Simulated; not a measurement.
# BN (P6_3/mmc): mode 9 to E1u against volume, fitted and tested on a withheld row

The database entry behind the starting cell differs from later determinations by our own check (about 0.3 % short, minor phase), so it need not match the best structure at ambient conditions.

System: BN (P6_3/mmc), 2 B and 2 N in the cell. From the study “Phonons of BN (P6_3/mmc) against volume”.

Method: DFT PBEsol+D3(BJ), scalar-relativistic, plane waves, PAW; PAW set soft_1. Settings shared by all rows: cutoff 420 eV, 12×12×4 k-mesh. These are harmonic frequencies at zero temperature: anharmonic shifts, linewidths and thermal expansion are left out. The PAW files were made for PBE; the program adapts parts of them to the functional of the run, but their partial waves stay those of PBE, an approximation that was not tested in this session. Only the zone centre was solved, so an instability at another wavevector cannot show here.

Without the LO-TO term; each mode is tracked from rest by its pattern, and modes that stay within 0.3 cm⁻¹ of each other stand once; shape and atoms are relaxed in each cell where symmetry leaves them free.

The table, with one value held back:

| volume (Å³/atom) | mode 9 to E1u (cm⁻¹) |
| --- | --- |
| 7.809 | 1390.92 |
| 7.9825 | 1385.63 |
| 8.156 | 1381.04 |
| 8.3296 | ? |
| 8.5031 | 1373.40 |
| 8.5899 | 1371.79 |
| 8.6766 | 1370.38 |
| 8.8502 | 1367.90 |
| 9.0237 | 1365.82 |
| 9.1972 | 1364.16 |

Q: Fit the rows given and predict the mode 9 to E1u at volume = 8.3296 Å³/atom.

**Law.** A mode obeys ln ω = const − γ ln V where its Grüneisen parameter γ is constant; over this range γ drifts, so a cubic in u = ln(V/8.5899) is fitted. In symbols, ln ω = c0 + c1 u + c2 u² + c3 u³, with mode 9 to E1u in cm⁻¹.

**Fit.** Least squares on 9 rows gives c0 = 7.22388, c1 = -0.10897, c2 = 0.39145 and c3 = 0.14669.

| volume (Å³/atom) | ln ω | computed | fit | computed − fit |
| --- | --- | --- | --- | --- |
| 7.809 | 7.2377 | 1390.92 | 1390.884 | 0.036 |
| 7.9825 | 7.2339 | 1385.63 | 1385.642 | -0.012 |
| 8.156 | 7.2306 | 1381.04 | 1380.995 | 0.045 |
| 8.5031 | 7.2250 | 1373.40 | 1373.376 | 0.024 |
| 8.5899 | 7.2239 | 1371.79 | 1371.801 | -0.011 |
| 8.6766 | 7.2228 | 1370.38 | 1370.355 | 0.025 |
| 8.8502 | 7.2210 | 1367.90 | 1367.828 | 0.072 |
| 9.0237 | 7.2195 | 1365.82 | 1365.777 | 0.043 |
| 9.1972 | 7.2183 | 1364.16 | 1364.181 | -0.021 |

At u = 0 the slope gives γ = −c1 = 0.109, and γ changes by −2 c2 = -0.783 per unit of ln V.

**Prediction.** At volume = 8.3296 Å³/atom, the fit gives ln ω = 7.2276, so the law predicts 1376.913 cm⁻¹. The computed value is 1376.95 cm⁻¹, 0.037 above the prediction (under 0.1 % of it). The row lies between fitted rows, so this is an interpolation.

Measured cost of this study's runs, whether or not they are used above (PBEsol+D3(BJ), BN, 4 atoms, k-mesh 12×12×4, cutoff 420 eV), all on 4 threads of Arm Neoverse V2, shared host:

| run | runs | wall time |
| --- | --- | --- |
| cell relaxation | 11 | 1.4 to 3.5 s each |
| DFPT phonons and Raman tensors | 1 | 3.6 min |
| DFPT phonons | 9 | 11 to 17 s each |

[Hosts, paths, dates, database ids (printed as entryN), source tags and the programs' standing remarks are cut or masked in the printed files.]
